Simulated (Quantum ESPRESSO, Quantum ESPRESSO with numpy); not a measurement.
# Band extrema and thermoelectric coefficients of SrCl2, part 5 of 5

Wanted: the gap, valleys, effective masses and constant-relaxation-time transport of SrCl2.

Quantum ESPRESSO 7.5; DFT LDA, scalar-relativistic, plane waves, GBRV ultrasoft pseudopotentials.

So far, gap on the ground-state mesh (eV): step 2 (a first look on a coarse mesh) 4.88; step 3 (relaxation) 5.10. The relaxed cell has a = 6.799 Å (conventional setting).

### 7. Effective masses

The curvature is taken from levels at small steps around each extremum, in 13 directions and at two step lengths.

bands.in reads:

```
 &control
  verbosity = 'high'
    calculation='bands',
    prefix='x',
    outdir='./tmp',
    pseudo_dir='./pseudo',
 /
 &system
  nbnd = 21
    ibrav=0,
    nat=3,
    ntyp=2,
    ecutwfc=40.0,
    ecutrho=240.0,
    occupations='fixed',
 /
 &electrons
  diago_full_acc = .true.
  diago_thr_init = 1.0d-9
    conv_thr=1.0d-12,
    mixing_beta=0.7,
    electron_maxstep=100,
 /
ATOMIC_SPECIES
 Sr     87.6200  Sr.upf
 Cl     35.4500  Cl.upf
CELL_PARAMETERS angstrom
     0.000000000    3.399473375    3.399473375
     3.399473375    0.000000000    3.399473375
     3.399473375    3.399473375    0.000000000
ATOMIC_POSITIONS crystal
 Sr     0.000000000   0.000000000   0.000000000
 Cl     0.250000000   0.250000000   0.250000000
 Cl     0.750000000   0.750000000   0.750000000
K_POINTS crystal
 159
   0.000000000 -0.500000000 -0.500000000 1
   0.000000000 -0.478358280 -0.478358280 1
   0.021641720 -0.500000000 -0.478358280 1
   0.021641720 -0.478358280 -0.500000000 1
   0.015303007 -0.484696993 -0.469393987 1
  -0.015303007 -0.484696993 -0.500000000 1
   0.015303007 -0.469393987 -0.484696993 1
  -0.015303007 -0.500000000 -0.484696993 1
      [... 151 more points cut here ...]
```

On the command line:

```sh
> OMP_NUM_THREADS=1 mpirun -n 4 pw.x -nk 4 -in bands.in > bands.out
```

What it wrote:

```text
[banner, memory and clock lines left out]
Program PWSCF v.7.5

     Atomic positions and unit cell read from directory:
     ./tmp/x.save/

     Message from routine setup:
     using ibrav=0 with symmetry is DISCOURAGED, use correct ibrav instead

     G-vector sticks info

     bravais-lattice index     =            0
     lattice parameter (alat)  =       9.0850  a.u.
     unit-cell volume          =     530.2266 (a.u.)^3
     number of atoms/cell      =            3
     number of atomic types    =            2
     number of electrons       =        24.00
     number of Kohn-Sham states=           21
     kinetic-energy cutoff     =      40.0000  Ry
     charge density cutoff     =     240.0000  Ry
     Exchange-correlation=  SLA  PZ   NOGX NOGC
                           (   1   1   0   0   0   0   0)

     celldm(1)=   9.085012  celldm(2)=   0.000000  celldm(3)=   0.000000
     celldm(4)=   0.000000  celldm(5)=   0.000000  celldm(6)=   0.000000

     crystal axes: (cart. coord. in units of alat)
               a(1) = (   0.000000   0.707107   0.707107 )
               a(2) = (   0.707107   0.000000   0.707107 )
               a(3) = (   0.707107   0.707107   0.000000 )

     reciprocal axes: (cart. coord. in units 2 pi/alat)
               b(1) = ( -0.707107  0.707107  0.707107 )
               b(2) = (  0.707107 -0.707107  0.707107 )
               b(3) = (  0.707107  0.707107 -0.707107 )

     PseudoPot. # 1 for Sr read from file:
     ./pseudo/Sr.upf
     Pseudo is Ultrasoft + core correction, Zval = 10.0
     Using radial grid of  883 points,  6 beta functions with:
                l(1) =   0
                l(2) =   0
                l(3) =   1
                l(4) =   1
                l(5) =   2
                l(6) =   2
     Q(r) pseudized with  6 coefficients,  rinner =    1.400   1.400   1.400
                                                       1.400   1.400

     PseudoPot. # 2 for Cl read from file:
     ./pseudo/Cl.upf
     Pseudo is Ultrasoft + core correction, Zval =  7.0
     Using radial grid of  909 points,  6 beta functions with:
                l(1) =   0
                l(2) =   0
                l(3) =   1
                l(4) =   1
                l(5) =   2
                l(6) =   2
     Q(r) pseudized with  8 coefficients,  rinner =    1.300   1.300   1.300
                                                       1.300   1.300

     atomic species   valence    mass     pseudopotential
     Sr               10.00    87.62000     Sr( 1.00)
     Cl                7.00    35.45000     Cl( 1.00)

     48 Sym. Ops., with inversion, found

   Cartesian axes

     site n.     atom                  positions (alat units)
         1        Sr     tau(   1) = (   0.0000000   0.0000000   0.0000000  )
         2        Cl     tau(   2) = (   0.3535534   0.3535534   0.3535534  )
         3        Cl     tau(   3) = (   1.0606602   1.0606602   1.0606602  )

   Crystallographic axes

     site n.     atom                  positions (cryst. coord.)
         1        Sr     tau(   1) = (  0.0000000  0.0000000  0.0000000  )
         2        Cl     tau(   2) = (  0.2500000  0.2500000  0.2500000  )
         3        Cl     tau(   3) = (  0.7500000  0.7500000  0.7500000  )

     number of k points=   159
                       cart. coord. in units 2pi/alat
        k(    1) = (  -0.7071068   0.0000000   0.0000000), wk =   0.0125786
        k(    2) = (  -0.6765008  -0.0000000   0.0000000), wk =   0.0125786
        k(    3) = (  -0.7071068   0.0306060   0.0000000), wk =   0.0125786
        k(    4) = (  -0.7071068   0.0000000   0.0306060), wk =   0.0125786
        k(    5) = (  -0.6854651   0.0216417   0.0000000), wk =   0.0125786
        k(    6) = (  -0.6854651  -0.0216417   0.0000000), wk =   0.0125786
        [...]

                       cryst. coord.
        k(    1) = (   0.0000000  -0.5000000  -0.5000000), wk =   0.0125786
        k(    2) = (   0.0000000  -0.4783583  -0.4783583), wk =   0.0125786
        k(    3) = (   0.0216417  -0.5000000  -0.4783583), wk =   0.0125786
        k(    4) = (   0.0216417  -0.4783583  -0.5000000), wk =   0.0125786
        k(    5) = (   0.0153030  -0.4846970  -0.4693940), wk =   0.0125786
        k(    6) = (  -0.0153030  -0.4846970  -0.5000000), wk =   0.0125786
        [...]

     Dense  grid:    33319 G-vectors     FFT dimensions: (  45,  45,  45)

     Smooth grid:    18149 G-vectors     FFT dimensions: (  40,  40,  40)

     Dynamical RAM for                 wfc:       0.73 MB

     Dynamical RAM for     wfc (w. buffer):       0.73 MB

     Dynamical RAM for           str. fact:       1.02 MB

     Dynamical RAM for           local pot:       0.00 MB

     Dynamical RAM for          nlocal pot:       1.87 MB

     Dynamical RAM for                qrad:       2.49 MB

     Dynamical RAM for          rho,v,vnew:       3.61 MB

     Dynamical RAM for           G-vectors:       2.04 MB

     Dynamical RAM for          h,s,v(r/c):       0.08 MB

     Dynamical RAM for          <psi|beta>:       0.02 MB

     Dynamical RAM for                 psi:       1.45 MB

     Dynamical RAM for                hpsi:       1.45 MB

     Dynamical RAM for                spsi:       1.45 MB

     Dynamical RAM for      wfcinit/wfcrot:       1.46 MB

     Dynamical RAM for           addusdens:      24.27 MB

     Check: negative core charge=   -0.000003

     The potential is recalculated from file :
     ./tmp/x.save/charge-density

     negative rho (up, down):  9.375E-02 0.000E+00
     Starting wfcs are   21 randomized atomic wfcs

     Band Structure Calculation
     Davidson diagonalization with overlap

     Computing kpt #:     1  of    40 on this pool

     Computing kpt #:     2  of    40 on this pool

     Computing kpt #:     3  of    40 on this pool

     Computing kpt #:     4  of    40 on this pool

     Computing kpt #:     5  of    40 on this pool

     Computing kpt #:     6  of    40 on this pool

     Computing kpt #:     7  of    40 on this pool

     Computing kpt #:     8  of    40 on this pool

     Computing kpt #:     9  of    40 on this pool

     Computing kpt #:    10  of    40 on this pool

     Computing kpt #:    11  of    40 on this pool

     Computing kpt #:    12  of    40 on this pool

     Computing kpt #:    13  of    40 on this pool

     Computing kpt #:    14  of    40 on this pool

     Computing kpt #:    15  of    40 on this pool

     Computing kpt #:    16  of    40 on this pool

[...]
Computing kpt #:    33  of    40 on this pool

     Computing kpt #:    34  of    40 on this pool

     Computing kpt #:    35  of    40 on this pool

     Computing kpt #:    36  of    40 on this pool

     Computing kpt #:    37  of    40 on this pool

     Computing kpt #:    38  of    40 on this pool

     Computing kpt #:    39  of    40 on this pool

     Computing kpt #:    40  of    40 on this pool

     ethr =  1.00E-09,  avg # of iterations = 35.1

     End of band structure calculation

          k =-0.7071 0.0000 0.0000 (  2272 PWs)   bands (ev):

   -28.7921 -11.4498 -10.9236 -10.9236  -9.1454  -8.7024   0.5086   1.5865
     1.5865   3.2162   3.2162   3.6928   8.7934  10.7221  11.2622  11.7724
    11.7724  12.3199  13.5187  13.8964  15.2619

          k =-0.6765-0.0000 0.0000 (  2272 PWs)   bands (ev):

   -28.7922 -11.4481 -10.9234 -10.9234  -9.1438  -8.7069   0.5186   1.5841
     1.5841   3.2179   3.2179   3.6769   8.8001  10.7420  11.2432  11.7699
    11.7699  12.2815  13.5456  13.9023  15.2884

          k =-0.7071 0.0306 0.0000 (  2272 PWs)   bands (ev):

   -28.7921 -11.4478 -10.9267 -10.9236  -9.1426  -8.7040   0.5126   1.5809
     1.5926   3.2066   3.2176   3.6910   8.8037  10.7227  11.2556  11.7319
    11.7752  12.3753  13.5338  13.8761  15.2021

          k =-0.7071 0.0000 0.0306 (  2272 PWs)   bands (ev):

   -28.7921 -11.4478 -10.9267 -10.9236  -9.1426  -8.7040   0.5126   1.5809
     1.5926   3.2066   3.2176   3.6910   8.8037  10.7227  11.2556  11.7319
    11.7752  12.3753  13.5338  13.8761  15.2021

     [... levels at further points cut ...]
          k =-0.6718-0.0353-0.0353 (  2266 PWs)   bands (ev):

   -28.7922 -11.4423 -10.9320 -10.9229  -9.1360  -8.7125   0.5323   1.5784
     1.5898   3.2019   3.2130   3.6669   8.8293  10.7500  11.2202  11.6725
    11.7741  12.4076  13.5936  13.8541  15.1538

     XML data file, pseudopotentials, collected wavefunctions
```

Wall time 49 s (4 MPI ranks of Arm Neoverse N1, shared host); peak memory 0.09 GiB; 3.2 min of CPU time.

This step gave:

```
gap                             : 5.101 eV
least direct gap at the extrema : 5.101 eV
```

Principal masses from central differences at 0.008 and 0.03 1/Å; none where several bands meet, where no mass tensor could be fitted or where the gap at the point is too small for a parabola; 0.04 and 0.08 1/Å away from Γ, extrapolated to zero step, since the plane-wave count jumps with k. Band extrema:

```tsv
band	point	k1	k2	k3	valleys in the zone	degeneracy	E - E_VBM (eV)	direct gap there (eV)	m1 (m_e)	m2 (m_e)	m3 (m_e)	DOS mass of one valley (m_e)	conductivity mass (m_e)	non-parabolicity (1/eV)
conduction	X	0	0.5	0.5	3	1	5.101	5.101	0.593	0.593	0.913	0.685	0.672	-
conduction	Γ	0	0	0	1	1	5.174	5.551	0.363	0.363	0.363	0.363	0.363	-
valence	X	0	0.5	0.5	3	1	0	5.101	0.382	3.46	3.46	1.66	0.938	-
```

Cartesian directions of the cell. Directional masses, by row:

```tsv
band	point	branch from the edge	offset from the edge (eV)	m along 100 (m_e)	m along 010 (m_e)	m along 001 (m_e)	m along 110 (m_e)	m along 101 (m_e)	m along 011 (m_e)	m along 111 (m_e)
conduction	X	1	0	0.913	0.593	0.593	0.719	0.719	0.593	0.672
conduction	Γ	1	0	0.363	0.363	0.363	0.363	0.363	0.363	0.362
valence	X	1	0	0.382	3.46	3.46	0.687	0.687	3.46	0.938
```

Band alignment, in eV, zero at the valence-band maximum:

```tsv
	energy (eV)
conduction X	5.10
conduction Γ	5.17
valence X	0.00
```

The refined gap is 5.101 eV, within a few meV of the value on the ground-state mesh.

### 8. Transport from the interpolated bands

Boltzmann transport with one relaxation time: doping only moves the chemical potential, and τ drops out of the Seebeck and Hall coefficients.

This step: DFT LDA, scalar-relativistic, plane waves, GBRV ultrasoft pseudopotentials (Quantum ESPRESSO with numpy post-processing).

This step gave:

```yaml
hole_density_of_states_mass_at_300_k: 3.53 m_e, all valleys
electron_density_of_states_mass_at_300_k: 1.46 m_e, all valleys; rough where light
gap_used: 5.101 eV
```

Rigid bands, constant relaxation time; rows that the mesh does not resolve are left out; x, y and z agree. Transport, by row, the first 40 of 48 rows:

```tsv
T (K)	doping (cm^-3, + holes)	mu - E_VBM (eV)	S x (uV/K)	sigma/tau x (1/(Ω m s))	kappa_e/tau x (W/(m K s))	S² sigma/tau x (W/(m K² s))	R_H, B along z (cm³/C)	Lorenz number (1e-8 V²/K²)	conductivity mass (m_e)	minority/majority carriers	mean S with tau ~ 1/DOS (uV/K)
300	-1.00e21	5.326	-48.4	3.81e19	2.66e14	8.92e10	-0.00644	2.33	0.739	5.70e-91	-26.5
300	-3.00e20	5.203	-98.4	1.20e19	7.88e13	1.16e11	-0.021	2.19	0.706	2.20e-88	-63.5
300	-1.00e20	5.141	-165.3	4.04e18	2.50e13	1.10e11	-0.062	2.06	0.697	7.20e-87	-121.2
300	-3.00e19	5.097	-256.7	1.22e18	7.20e12	8.03e10	-0.206	1.97	0.693	1.30e-85	-208
300	-1.00e19	5.064	-347.5	4.07e17	2.36e12	4.91e10	-0.618	1.94	0.692	1.40e-84	-297
300	-3.00e18	5.032	-449.9	1.22e17	7.05e11	2.47e10	-2.06	1.92	0.692	1.60e-83	-398.7
300	-1.00e18	5.003	-544.2	4.07e16	2.34e11	1.21e10	-6.18	1.92	0.692	1.50e-82	-492.8
300	-1.00e17	4.943	-742.4	4.07e15	2.34e10	2.24e9	-61.8	1.92	0.692	1.50e-80	-690.9
300	1.00e17	0.1918	865.1	2.74e15	1.50e10	2.05e9	30.4	1.82	1.03	1.50e-80	816.8
300	1.00e18	0.1322	666.7	2.74e16	1.50e11	1.22e10	3.04	1.83	1.03	1.50e-82	618.4
300	3.00e18	0.1037	572.1	8.22e16	4.50e11	2.69e10	1.01	1.83	1.03	1.70e-83	523.9
300	1.00e19	0.0722	468.6	2.74e17	1.50e12	6.02e10	0.304	1.83	1.03	1.50e-84	420.7
300	3.00e19	0.0428	374.7	8.22e17	4.53e12	1.15e11	0.101	1.83	1.03	1.60e-85	327.5
300	1.00e20	0.0083	273.5	2.75e18	1.53e13	2.06e11	0.0301	1.86	1.03	1.30e-86	228.4
300	3.00e20	-0.0297	185.7	8.28e18	4.76e13	2.86e11	0.00982	1.91	1.02	9.60e-88	144.2
300	1.00e21	-0.0914	103.2	2.73e19	1.65e14	2.91e11	0.00274	2.02	1.03	2.70e-89	71.3
600	-1.00e21	5.314	-91.9	3.71e19	4.73e14	3.13e11	-0.00646	2.12	0.759	1.20e-45	-53.7
600	-3.00e20	5.18	-166.6	1.17e19	1.39e14	3.25e11	-0.0212	1.99	0.723	5.30e-44	-119.2
600	-1.00e20	5.099	-249.8	3.95e18	4.56e13	2.46e11	-0.0631	1.92	0.714	7.50e-43	-197.3
600	-3.00e19	5.028	-349	1.19e18	1.35e13	1.45e11	-0.21	1.9	0.71	1.00e-41	-294.3
600	-1.00e19	4.969	-442.3	3.97e17	4.50e12	7.77e10	-0.629	1.89	0.71	9.40e-41	-386.9
600	-3.00e18	4.905	-545.6	1.19e17	1.35e12	3.55e10	-2.09	1.88	0.709	1.10e-39	-489.9
600	-1.00e18	4.848	-640.1	3.97e16	4.49e11	1.63e10	-6.28	1.88	0.709	9.60e-39	-584.4
600	-1.00e17	4.729	-838.5	3.97e15	4.49e10	2.79e9	-62.8	1.88	0.709	9.70e-37	-782.7
600	1.00e17	0.4416	950.2	2.62e15	2.72e10	2.36e9	26.7	1.73	1.08	9.70e-37	901.3
600	1.00e18	0.3225	751.8	2.62e16	2.72e11	1.48e10	2.67	1.73	1.08	9.70e-39	702.9
600	3.00e18	0.2656	657.2	7.85e16	8.17e11	3.39e10	0.889	1.74	1.08	1.10e-39	608.2
600	1.00e19	0.2031	553.5	2.62e17	2.73e12	8.02e10	0.267	1.74	1.08	9.60e-41	504.6
600	3.00e19	0.1457	459.1	7.85e17	8.19e12	1.65e11	0.0887	1.74	1.08	1.10e-41	410.3
600	1.00e20	0.0811	356.2	2.61e18	2.74e13	3.31e11	0.0264	1.75	1.08	9.10e-43	307.9
600	3.00e20	0.0179	264	7.77e18	8.33e13	5.42e11	0.00863	1.78	1.09	8.90e-44	216.9
600	1.00e21	-0.0657	168.8	2.51e19	2.87e14	7.15e11	0.00239	1.91	1.12	5.30e-45	124.2
900	-1.00e21	5.293	-127.1	3.55e19	6.14e14	5.74e11	-0.00654	1.92	0.794	2.40e-30	-78.7
900	-3.00e20	5.141	-213.2	1.12e19	1.86e14	5.11e11	-0.0215	1.84	0.753	5.60e-29	-159.6
900	-1.00e20	5.038	-301.7	3.80e18	6.17e13	3.46e11	-0.0641	1.81	0.742	6.40e-28	-245.4
900	-3.00e19	4.937	-403.1	1.14e18	1.85e13	1.86e11	-0.213	1.79	0.739	7.70e-27	-345.6
900	-1.00e19	4.85	-497.1	3.82e17	6.15e12	9.44e10	-0.639	1.79	0.738	7.10e-26	-439.3
900	-3.00e18	4.756	-600.6	1.15e17	1.84e12	4.14e10	-2.13	1.79	0.737	8.00e-25	-542.7
900	-1.00e18	4.671	-695.2	3.82e16	6.15e11	1.85e10	-6.39	1.79	0.737	7.20e-24	-637.2
900	-1.00e17	4.492	-893.5	3.82e15	6.15e10	3.05e9	-63.9	1.79	0.737	7.20e-22	-835.6
```

Mean of the diagonal. The Seebeck coefficient by p-type doping:

```tsv
p-type doping (cm^-3)	300 K (μV/K)	600 K (μV/K)	900 K (μV/K)
1.0e17	865	950	1009
1.0e18	667	752	811
3.0e18	572	657	716
1.0e19	469	554	612
3.0e19	375	459	518
1.0e20	274	356	415
3.0e20	186	264	322
1.0e21	103	169	226
```

The density of states has structure finer than the step of the table below, so its rows give means over 0.25 eV, whole bins alone (the curve runs from -1.5 to 6.58 eV). Peaks (eV: height): -0.420: 8.93, 5.900: 5.38.

Density of states against energy, zero at the valence-band maximum; means over each step:

```tsv
energy (eV)	density of states (states/eV/cell)
-1.25	3.60
-1.00	3.82
-0.75	4.27
-0.50	7.20
-0.25	3.02
0.00	0.472
0.25	0
0.50	0
0.75	0
1.00	0
1.25	0
1.50	0
1.75	0
2.00	0
2.25	0
2.50	0
2.75	0
3.00	0
3.25	0
3.50	0
3.75	0
4.00	0
4.25	0
4.50	0
4.75	0
5.00	0.0147
5.25	0.414
5.50	0.930
5.75	2.13
6.00	3.91
6.25	2.28
```

Settings: bands on 14×14×14 points, 692 star functions (5 a point), sums on 90×90×90; no shift of the gap.

The thermal density-of-states mass of electrons, 1.5 mₑ, agrees with 1.4 mₑ from the curvature and the valley count.

### 9. What came out

```yaml
gap: 5.101 eV, direct
valence_band_maximum: X
conduction_band_minimum: X
electron_masses_m: 0.593, 0.593, 0.913
electron_valleys: 3
hole_masses_m: 0.382, 3.46, 3.46
hole_valleys: 3
seebeck_coefficient_at_300_k_n_type_1e19_cm_minus3_x_y_z: -348, -348, -348 µV/K
seebeck_coefficient_at_300_k_p_type_1e19_cm_minus3_x_y_z: 469, 469, 469 µV/K
```

In words: SrCl2 has a direct gap of 5.10 eV at this level, from X to X, with conductivity masses of 0.67 mₑ (from the curvature) for electrons and 0.94 mₑ for holes. The conduction valley is anisotropic: its heaviest mass is 1.5 times its lightest. A second conduction valley lies only 0.074 eV higher and fills at high doping or temperature. At 1e20 cm⁻³ and 300 K the power factor over τ is larger for holes, by a factor of 1.9; equal relaxation times are assumed, which favours heavy bands. Between 1e17 and 1e18 cm⁻³ the Seebeck coefficient of holes falls by 198 µV/K, the (k/e) ln 10 = 198 µV/K a decade of a non-degenerate gas. Holes in wide-gap halides tend to trap themselves and hop, and such crystals are hard to dope, so the p-type rows are formal. The order of the valleys is fragile: by their volume potentials in LDA the Γ valley drops below the X valley at a volume change of about +1.5 %, while the starting entry lies at +8.1 %, beyond that point. Semilocal functionals usually give gaps that are too small, and light masses that are too light along with them. Spin–orbit coupling is left out, which can shift and split bands of the heavier elements.

[Launcher and loader lines and one remark on files are left out of these logs.]

[Logs are printed without paths, hosts, clocks, repeated set-up lines and the standing remarks that a program may print on its own settings, such as how far it seeks lower states.]

[Hosts, paths, dates, database ids (printed as entryN), source tags and the programs' standing remarks are cut or masked in the printed files.]
